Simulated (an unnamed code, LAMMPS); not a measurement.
# A ladder of settings on liquid Al9Ni at 1795 K (100 atoms)

Aim: see how far forces, energy and pressure of liquid Al9Ni at 1795 K (100 atoms) move when the settings change, and what each change costs. A setting counts as converged where the r.m.s. difference of forces stays under 1 % of the r.m.s. force.

Program: the unnamed code. Level of theory: Kohn-Sham DFT, PBE, PAW (set soft_2), plane waves. Results are calculated unless marked as measured.

**Experiments to compare with.** The Ni self-diffusion coefficient in an Al90Ni10 melt at 1795 K was obtained from quasielastic neutron scattering at small wave numbers (“The Influence of Chemical Short Range Order on Atomic Diffusion in Al-Ni Melts”, 2005, arxiv:cond-mat/0505287): self-diffusion coefficient of Ni 0.0001005 cm²/s at 1795 K.

## Step 1: Starting point

The cell holds 100 atoms: 90 Al and 10 Ni. Its edges and angles: a = 12.363 Å, b = 12.363 Å, c = 12.363 Å, α = 90.0°, β = 90.0°, γ = 90.0°. 100 atoms (90 Al, 10 Ni) placed at random at 2.65 g/cm³, melted at 2295 K for 20 ps at fixed volume with the EAM Ni-Al-H potential (Angelo, Moody and Baskes, Modell. Simul. Mater. Sci. Eng. 3, 289 (1995)). Snapshot at the end of a hold of 20 ps at 1795 K and fixed volume.

Before any run, some limits are plain. The starting topology of bonds comes from the classical model, and needn't be the one that DFT or experiment would give.

## Step 2: Making the structure

A classical potential makes the cell.

This step: classical MD, EAM Ni-Al-H potential (Angelo, Moody and Baskes, Modell. Simul. Mater. Sci. Eng. 3, 289 (1995)) (LAMMPS 22 Jul 2025 - Update 4).

in.lmp

```
# melt-quench of Al90Ni10
units metal
atom_style atomic
boundary p p p
region box block 0 12.3626 0 12.3626 0 12.3626
create_box 2 box
mass 1 26.9815   # Al
mass 2 58.6934   # Ni
create_atoms 1 random 90 285312 NULL overlap 1.92 maxtry 2000
create_atoms 2 random 10 285319 NULL overlap 1.92 maxtry 2000
pair_style eam/alloy
pair_coeff * * NiAlH_jea.eam.alloy Al Ni
neigh_modify delay 0 every 1 check yes
thermo_style custom step time temp pe press density
thermo_modify norm yes
timestep 0.002
thermo 100
min_style cg
minimize 1e-4 1e-4 200 2000
reset_timestep 0
velocity all create 2295 285313 mom yes dist gaussian
fix lim all nve/limit 0.05
fix lan all langevin 2295 2295 0.2 285314 zero yes
thermo 500
run 1000 post no
unfix lim
unfix lan
thermo 1666
fix md all nvt temp 2295 2295 0.2
run 10000 post no
unfix md
thermo 1666
fix md all nvt temp 2295 1795 0.2
run 5000 post no
unfix md
compute msd all msd com yes
thermo 2500
fix md all nvt temp 1795 1795 0.2
run 10000 post no
print "== T1795: mean square displacement over the hold $(c_msd[4]:%.2f) A^2"
unfix md
uncompute msd
write_dump all custom T1795.dump id type xs ys zs modify sort id
```

Run with:

```console
> lmp -in in.lmp -log none -nocite
```

Numbers of over 12 decimals in the logs are rounded to 6 here.

What it wrote:

```text
LAMMPS (22 Jul 2025 - Update 4)
Created orthogonal box = (0 0 0) to (12.3626 12.3626 12.3626)
Created 90 atoms
Created 10 atoms
   Step          Time           Temp          PotEng         Press         Density
         0   0              0             -2.4985564      183316.73      2.6501842
        60   0.12           0             -3.4771462     -53771.748      2.6501842
Minimization stats:
  Stopping criterion = energy tolerance
  Energy initial, next-to-last, final =
     -2.49855636079553  -3.47681428017919  -3.47714617451564
  Force two-norm initial, final = 52.543801 0.48059503
  Iterations, force evaluations = 60 81
   Step          Time           Temp          PotEng         Press         Density
         0   0              2295          -3.4771462     -37169.299      2.6501842
       500   1              1837.853      -3.2699244      10547.914      2.6501842
      1000   2              1840.2194     -3.2478734      23959.821      2.6501842
   Step          Time           Temp          PotEng         Press         Density
      1000   2              1840.2194     -3.2478734      23959.821      2.6501842
      1666   3.332          2057.9095     -3.26244        18964.991      2.6501842
      3332   6.664          2416.3645     -3.2708122      18011.247      2.6501842
      4998   9.996          2215.7824     -3.2143674      36695.449      2.6501842
      6664   13.328         2390.4046     -3.2214443      34930.69       2.6501842
      8330   16.66          2475.647      -3.2580701      20988.788      2.6501842
      9996   19.992         2504.4475     -3.2390587      27936.804      2.6501842
[... 1 line left out ...]
   Step          Time           Temp          PotEng         Press         Density
[... 5 lines left out ...]
   Step          Time           Temp          PotEng         Press         Density
[... 2 lines left out ...]
     20000   40             1959.4307     -3.288467       12238.144      2.6501842
     22500   45             1826.5508     -3.2704403      14701.419      2.6501842
     25000   50             1674.2254     -3.2889142      9646.1852      2.6501842
     26000   52             1497.1175     -3.3034191      8285.6378      2.6501842
== T1795: mean square displacement over the hold 250.72 A^2
```

## Step 3: Plane-wave single point

The first run fixes the reference, at a cutoff of 420 eV.

input.yaml

```yaml
crystal:
  lattice:
    - [12.3626, 0.0, 0.0]
    - [0.0, 12.3626, 0.0]
    - [0.0, 0.0, 12.3626]
  atoms:
    - { symbol: Al, position: [0.2991, 0.77586, 0.00061] }
    - { symbol: Al, position: [0.13204, 0.4629, 0.15408] }
    - { symbol: Al, position: [0.04098, 0.31026, 0.88083] }
    - { symbol: Al, position: [0.9343, 0.24657, 0.58013] }
    - { symbol: Al, position: [0.39158, 0.314, 0.47487] }
    - { symbol: Al, position: [0.78343, 0.15553, 0.81785] }
    - { symbol: Al, position: [0.20781, 0.42186, 0.55629] }
    - { symbol: Al, position: [0.8843, 0.50494, 0.88094] }
    - { symbol: Al, position: [0.06928, 0.01522, 0.22127] }
    - { symbol: Al, position: [0.98902, 0.85796, 0.78019] }
    - { symbol: Al, position: [0.85747, 0.41757, 0.49814] }
    - { symbol: Al, position: [0.67462, 0.11035, 0.45405] }
    - { symbol: Al, position: [0.58636, 0.83982, 0.73452] }
    - { symbol: Al, position: [0.63452, 0.85259, 0.99918] }
    - { symbol: Al, position: [0.14131, 0.79821, 0.5685] }
    - { symbol: Al, position: [0.3167, 0.48399, 0.33006] }
    - { symbol: Al, position: [0.34308, 0.32544, 0.73744] }
    - { symbol: Al, position: [0.09259, 0.80509, 0.35382] }
    - { symbol: Al, position: [0.58527, 0.15727, 0.26021] }
    - { symbol: Al, position: [0.05996, 0.36497, 0.42452] }
    - { symbol: Al, position: [0.0176, 0.17513, 0.04552] }
    - { symbol: Al, position: [0.21255, 0.04109, 0.37967] }
    - { symbol: Al, position: [0.60525, 0.45404, 0.80859] }
    - { symbol: Al, position: [0.45699, 0.55487, 0.47472] }
    - { symbol: Al, position: [0.79414, 0.00052, 0.96888] }
    - { symbol: Al, position: [0.84525, 0.29344, 0.98017] }
    - { symbol: Al, position: [0.69992, 0.47587, 0.97528] }
    - { symbol: Al, position: [0.86948, 0.24183, 0.33184] }
    - { symbol: Al, position: [0.29368, 0.85725, 0.76618] }
    - { symbol: Al, position: [0.58592, 0.16783, 0.01351] }
    - { symbol: Al, position: [0.63957, 0.65081, 0.65457] }
    - { symbol: Al, position: [0.8022, 0.7292, 0.82979] }
    - { symbol: Al, position: [0.784, 0.95026, 0.73773] }
    - { symbol: Al, position: [0.37422, 0.46727, 0.10151] }
    - { symbol: Al, position: [0.14936, 0.65635, 0.78162] }
    - { symbol: Al, position: [0.82468, 0.60759, 0.63865] }
    - { symbol: Al, position: [0.13473, 0.611, 0.30548] }
    - { symbol: Al, position: [0.30332, 0.06003, 0.20148] }
    - { symbol: Al, position: [0.70565, 0.44575, 0.25794] }
    - { symbol: Al, position: [0.4452, 0.90265, 0.17789] }
    - { symbol: Al, position: [0.01362, 0.10462, 0.72232] }
    - { symbol: Al, position: [0.14302, 0.50057, 0.95935] }
    - { symbol: Al, position: [0.9145, 0.59467, 0.37358] }
    - { symbol: Al, position: [0.30483, 0.61271, 0.62968] }
    - { symbol: Al, position: [0.33763, 0.28906, 0.18723] }
    - { symbol: Al, position: [0.20993, 0.08167, 0.81714] }
    - { symbol: Al, position: [0.90517, 0.03015, 0.43403] }
    - { symbol: Al, position: [0.53776, 0.22826, 0.81916] }
    - { symbol: Al, position: [0.12917, 0.14077, 0.53917] }
    - { symbol: Al, position: [0.10067, 0.33351, 0.69749] }
    - { symbol: Al, position: [0.09828, 0.60682, 0.50692] }
    - { symbol: Al, position: [0.34309, 0.53468, 0.81682] }
    - { symbol: Al, position: [0.44437, 0.90836, 0.92496] }
    - { symbol: Al, position: [0.36234, 0.1049, 0.65511] }
    - { symbol: Al, position: [0.05628, 0.67804, 0.94916] }
    - { symbol: Al, position: [0.87167, 0.89831, 0.27063] }
    - { symbol: Al, position: [0.3424, 0.86109, 0.39299] }
    - { symbol: Al, position: [0.68261, 0.2005, 0.63428] }
    - { symbol: Al, position: [0.56209, 0.34308, 0.36049] }
    - { symbol: Al, position: [0.43111, 0.77282, 0.55048] }
    - { symbol: Al, position: [0.87064, 0.82633, 0.05267] }
    - { symbol: Al, position: [0.53978, 0.00676, 0.53778] }
    - { symbol: Al, position: [0.11569, 0.25711, 0.2208] }
    - { symbol: Al, position: [0.6843, 0.60923, 0.13527] }
    - { symbol: Al, position: [0.47944, 0.45317, 0.64032] }
    - { symbol: Al, position: [0.72281, 0.31633, 0.12494] }
    - { symbol: Al, position: [0.00503, 0.99829, 0.981] }
    - { symbol: Al, position: [0.422, 0.66546, 0.11822] }
    - { symbol: Al, position: [0.08807, 0.78801, 0.12233] }
    - { symbol: Al, position: [0.49159, 0.54117, 0.95659] }
    - { symbol: Al, position: [0.26895, 0.98554, 0.57432] }
    - { symbol: Al, position: [0.82831, 0.37916, 0.73186] }
    - { symbol: Al, position: [0.53333, 0.02462, 0.74115] }
    - { symbol: Al, position: [0.24074, 0.97538, 0.99278] }
    - { symbol: Al, position: [0.81042, 0.7106, 0.26156] }
    - { symbol: Al, position: [0.6131, 0.75977, 0.21549] }
    - { symbol: Al, position: [0.93873, 0.58291, 0.13446] }
    - { symbol: Al, position: [0.26899, 0.74109, 0.20629] }
    [... 16 atom lines left out ...]
    - { symbol: Ni, position: [0.27469, 0.67672, 0.45182], spin: 0.6 }
    - { symbol: Ni, position: [0.37006, 0.09855, 0.94556], spin: 0.6 }
    - { symbol: Ni, position: [0.51582, 0.29935, 0.13279], spin: 0.6 }
    - { symbol: Ni, position: [0.042, 0.15762, 0.37758], spin: 0.6 }
    - { symbol: Ni, position: [0.44319, 0.33668, 0.95968], spin: 0.6 }
    - { symbol: Ni, position: [0.48347, 0.55594, 0.27367], spin: 0.6 }
magnetization:
  spin_polarized: true
kpoints:
  mp_grid: { grid: [2, 2, 2] }
hamiltonian:
  xc: pbe
scf:
  occupations: { method: methfessel_paxton, width: 0.15 }
  lower_state_search: "off"
output:
  forces: true
  stress: true
  populations: intrinsic
  dos:
    method: { smearing: { sigma: 0.08 } }
    de: 0.1
    projected: { site_lists: { Al: [Al], Ni: [Ni] } }
  eigenvalues: true
  write_density: true
  write_potential: true
  volumetric_format: npy
```

Run with:

```console
> dft run input.yaml --threads 8 --pin off --max-ram 15872MiB --backend cpu --events-out ev --progress --plain --runs-dir out
```

What it wrote:

```text
Engine: dft, aarch64-unknown-linux-gnu
Pseudopotentials: kind: paw
Pseudopotential: Al, paw, valence charge 3, recommended cutoff 420 eV (normal), Al.paw
Pseudopotential: Ni, paw, valence charge 18, recommended cutoff 420 eV (normal), Ni.paw
Functional definition: PBE
  parameter kappa = 0.804
  parameter beta = 0.066725
  exchange = pbe_x(kappa = kappa, mu = beta*pi^2/3)
  correlation = pbe_c(beta = beta)
Crystal: 100 atoms, lattice volume = 1889.424 Å³
Basis set: ecut = 420 eV, 37073 PW (Γ), exchange–correlation on 180×180×180 points (8 copies of the dense FFT grid, shifted against one another)
Bands: 328, of which v1, the nominal top of the filled ones, is band 225 counted from 1 (224 counted from 0)
Symmetry: 1 space group operations
Space group: P1 (ITA 1), of the structure as read, at distance tolerance 1.2e-4 Å
Magnetic group: BNS 1.1 (UNI 1), of the structure as read, at distance tolerance 1.2e-4 Å
k-points: 8
Non-local potential: Al, projectors of the file, l = 0: 2, l = 1: 2, l = 2: 1
Non-local potential: Ni, projectors of the file, l = 0: 3, l = 1: 2, l = 2: 3, l = 3: 1
PAW form: soft (Blöchl's): semilocal exchange-correlation on the pseudo side does not see the compensation charge
PAW one-centre angular grid: Al, 110 points (default); XC on 64 Gauss nodes
PAW one-centre angular grid: Ni, 590 points (default); XC on 64 Gauss nodes
Initial density: superposition of atomic densities (chi_scale 0.1, normalization cell)
Starting moments: Σ|m| = 6 μB on 10 of 100 sites
Initial wavefunctions: pseudopotential atomic-orbital guess
Functional: x = pbe(κ = 0.804, μ = 0.219515), c = pbe(β = 0.066725)
SCF iter   1: F=—  HF=-106768.401594 eV  |F-HF|=—  |Δ(HF+E_count)|=         —  Δρ=5.96e-2 (↑2.75e-2 ↓5.96e-2)  dr2=2.36e2  dr2_m=5.07e0  M=0.628 μB ∫|m|=0.962 μB  β_m=0.30  ethr=3.10e-3  ⟨swp⟩=8.3  Hψ=27153  notcnv=0
preconditioner: auto → Kerker (q_TF=auto, 2.148 Å⁻¹)  [metal: Δε(μ)=0.009 eV  Ē_g=6.355 eV  σ=0.150 eV  W_gap=0.05  n_scr=304 (ndim 8)  ℏωp=16.4 eV  f_vac=0.000  D(μ)=45.05/eV (n_scr^D=256)]
spin=Collinear: Kerker preconditioning applied to the charge; magnetization (m = ρ↑ − ρ↓) channel mixes plain (no charge-response kernel on spin).
SCF iter   2: F=—  HF=-106755.162246 eV  |F-HF|=—  |Δ(HF+E_count)|=    1.32e1  S|Δr|=    0.00e0  Δρ=4.50e-2 (↑4.50e-2 ↓3.63e-2)  dr2=8.72e1  dr2_m=6.64e-1  M=2.249 μB ∫|m|=3.105 μB  β_m=0.30  ethr=3.10e-3  ⟨swp⟩=3.1  Hψ=10354  notcnv=0  defer=1219
SCF iter   3: F=—  HF=-106750.975219 eV  |F-HF|=—  |Δ(HF+E_count)|=    4.19e0  S|Δr|=    0.00e0  Δρ=3.33e-2 (↑1.56e-2 ↓3.33e-2)  dr2=8.48e1  dr2_m=1.84e0  M=0.582 μB ∫|m|=1.088 μB  β_m=0.30  ethr=3.10e-3  ⟨swp⟩=2.6  Hψ=10132  notcnv=0  defer=1196
SCF iter   4: F=—  HF=-106743.780042 eV  |F-HF|=—  |Δ(HF+E_count)|=    7.20e0  S|Δr|=    0.00e0  Δρ=2.59e-2 (↑2.46e-2 ↓2.59e-2)  dr2=4.31e1  dr2_m=4.45e-1  M=1.408 μB ∫|m|=2.046 μB  β_m=0.30  ethr=3.10e-3  ⟨swp⟩=4.2  Hψ=8461  notcnv=0  defer=1201
SCF iter   5: F=—  HF=-106743.138537 eV  |F-HF|=—  |Δ(HF+E_count)|=   6.42e-1  S|Δr|=    0.00e0  Δρ=2.28e-2 (↑2.28e-2 ↓1.88e-2)  dr2=3.37e1  dr2_m=2.36e-1  M=1.302 μB ∫|m|=1.902 μB  β_m=0.30  ethr=3.10e-3  ⟨swp⟩=2.6  Hψ=9869  notcnv=0  defer=1185
SCF iter   6: F=—  HF=-106742.108254 eV  |F-HF|=—  |Δ(HF+E_count)|=    1.03e0  S|Δr|=    0.00e0  Δρ=1.15e-2 (↑1.15e-2 ↓5.92e-3)  dr2=5.52e0  dr2_m=2.74e-1  M=0.895 μB ∫|m|=1.433 μB  β_m=0.30  ethr=3.10e-3  ⟨swp⟩=2.0  Hψ=4463  notcnv=0  defer=1185
SCF iter   7: F=—  HF=-106741.890088 eV  |F-HF|=—  |Δ(HF+E_count)|=   2.18e-1  S|Δr|=    0.00e0  Δρ=5.56e-3 (↑3.33e-3 ↓5.56e-3)  dr2=5.29e-1  dr2_m=2.59e-1  M=0.624 μB ∫|m|=1.099 μB  β_m=0.30  ethr=1.23e-3  ⟨swp⟩=2.1  Hψ=5934  notcnv=0  defer=1185
[...]
SCF iter  35: F=-106741.874774 eV  HF=-106741.874774 eV  |F-HF|=1.30e-9  |Δ(HF+E_count)|=  7.28e-10  S|Δr|=    0.00e0  Δρ=2.34e-7 (↑2.34e-7 ↓1.41e-7)  dr2=1.27e-9  dr2_m=4.76e-10  M=-0.000 μB ∫|m|=0.000 μB  β_m=0.39  ethr=3.35e-12  ⟨swp⟩=5.0  Hψ=21406  notcnv=0
SCF iter  36: F=-106741.874774 eV  HF=-106741.874774 eV  |F-HF|=1.07e-8  |Δ(HF+E_count)|=  3.93e-10  S|Δr|=    0.00e0  Δρ=4.30e-7 (↑3.93e-7 ↓4.30e-7)  dr2=1.10e-8  dr2_m=1.61e-10  M=-0.000 μB ∫|m|=0.000 μB  ethr=1.00e-12  ⟨swp⟩=4.2  Hψ=23667  notcnv=0
WARN: the starting moments were not kept: the SCF closed with an absolute magnetisation of 4.2e-5 μB, where they sum to 6 μB in size (10 sites). That is at most 0.1 of that sum. Measured as dr2_m measures the in/out step, that magnetisation stands 2.2e-10 eV from none, [...]
SCF 1 converged in 36 iterations: F = -106741.874774 eV  dr2 = 1.10e-8
[...]
this state was not tested for a lower state beside it, because cold or Methfessel-Paxton smearing, or corrected tetrahedra, fill the levels in a way that the test cannot read (fill_not_monotonic; see scf.lower_state_search)
SCF converged after 36 iterations
Magnetization: -0.0000 μB (225.0000 up, 225.0000 down)
Absolute magnetization: 0.0000 μB (∫|ρ↑−ρ↓|, with the PAW one-centre terms)
Spin contamination: 0.0000 ħ² per cell (⟨S²⟩ above its minimum at these occupations)
Per-site moments (μB) at R_I (Å): [(-3.1949982622555126e-9, 1.034154), (-1.7746786748954458e-8, 0.951009), (-2.1718124485860202e-8, 0.990381), (-1.561339304273437e-8, 1.043435), (-8.047816617064512e-8, [...]
Free energy (F): -106741.874774 eV
Harris-Foulkes:  -106741.874774 eV  (|F-HF|=1.07e-8)
Internal energy: -106741.868916 eV  (E = F + TS)
E sigma→0 (E₀):  -106741.873309 eV
Entropy (-TS):   -0.005858 eV (-0.059 meV/atom)
Fermi energy:    6.600458 eV
Step filling:    the computed levels leave a gap of 0.0022 eV = 0.0 smearing widths at the electron count; against every level under it full and every level over it empty, smearing changes F+E_penalty+E_count by -7.620 meV and its σ→0 estimate by -6.156 meV
--- Per-component energies (eV) ---
  E_band       = -4200.422658
  E_kinetic    = 4791.142584
  E_local      = -78684.723818  (includes V_loc(G=0)·N_el)
  E_nonlocal   = 7360.983222
  E_hartree    = 35803.993111
  E_xc         = -4359.496816
  E_vxc        = -3611.570572  (∫ρ·V_xc dr)
  E_paw        = -58404.744842  (= ΣΔE_a)
  E_vpaw       = -5664.255201  (= ΣTr[D̂ρ^β])
  E_aug_tail   = 0.004882  (compensation charges beyond the density's cutoff)
  E_ewald      = -13249.027238
  E_smearing   = -0.005858  (= −TS)
  E_closure    = -0.000000  (closes the sum)
  Σ components = -106741.874774   (vs F -106741.874774, Δ=0.00e0)
--- Forces (eV/Å), atoms counted from 1 ---
  atom   1  Al    -1.37847021    -0.34341436    -0.35268770
  atom   2  Al     2.93187949     0.41199917     0.43296810
  atom   3  Al    -0.28807666     0.02058810     1.15262471
  atom   4  Al    -0.18231365    -0.93601796    -0.43645801
  atom   5  Al    -0.69726401    -0.15042439     0.40437860
  atom   6  Al     0.00697707     0.21774496     0.02117295
  atom   7  Al     1.23150895     0.25683481    -0.54296600
  atom   8  Al     1.00695522     0.93273715     0.50099954
  atom   9  Al    -0.30428310    -0.04684188    -0.18572885
  atom  10  Al     0.49272461    -0.25465713     0.97432794
  atom  11  Al     0.14329427     0.55002095    -0.33159641
  atom  12  Al     1.81589214     0.77247615    -1.94636194
  atom  13  Al     0.49952714    -1.19582691    -0.01899276
  atom  14  Al     0.23894008    -0.55353524     0.14299111
[...]
atom  99  Ni    -0.43182277    -0.09040704    -0.73993801
  atom 100  Ni     0.94963003    -2.18935731    -0.82421715
  max |Σ_I F_I| component: 2.33e-5 eV/Å
--- Stress (GPa, compression-positive) ---
       -0.131071       0.222128       0.018751
        0.222128       2.045467       0.346209
        0.018751       0.346209       1.256965
  P = ⅓ Tr σ = 1.0571 GPa (10.571 kbar)
--- Band table (eV; the first three rows and the last of 16) ---
  k-point 0 ↑: bands = ["-96.7021", "-96.6582", "-96.6219", "-96.5253", [... 312 levels ...], "10.2954", "10.3068", "10.3537", "10.3684", "10.4017", "10.4603", "10.4641", "10.5235", "10.5320", "10.5336", "10.5870", "10.6298"]
[...]
--- intrinsic populations: 100 sites ---
  site symbol       q [e]    m [muB]
     0     Al      2.9725     0.0000
     1     Al      3.0170    -0.0000
     2     Al      3.0421    -0.0000
[...]
99     Ni     17.6662    -0.0000
  spilling = 0.000000 (of n_electrons = 450.000000)
```

The job ended after 17 min (8 threads of Arm Neoverse N1, shared host; peak memory 12 GiB).

The program notes that starting moments were not kept, it cut back its work space to fit the memory limit and the stability of the SCF solution was not settled.

Read from the output:

```
free energy                             : -106741.8748 eV
free energy per atom                    : -1067.4187 eV/atom
SCF cycles                              : 36
pressure                                : 1.057 GPa
r.m.s. force component                  : 1.008 eV/Å
longest force                           : 5.2 eV/Å
Fermi energy                            : 6.6 eV
levels partly filled by over 2 per cent : 92
```

The r.m.s. force component of 1.0 eV/Å and the pressure of 1.1 GPa set the scale for the differences below.

(Continued in part 2 of 3.)

[Logs are printed without paths, hosts, clocks, repeated set-up lines and the standing remarks that a program may print on its own settings, such as how far it seeks lower states.]

[Hosts, paths, dates, database ids (printed as entryN), source tags and the programs' standing remarks are cut or masked in the printed files.]
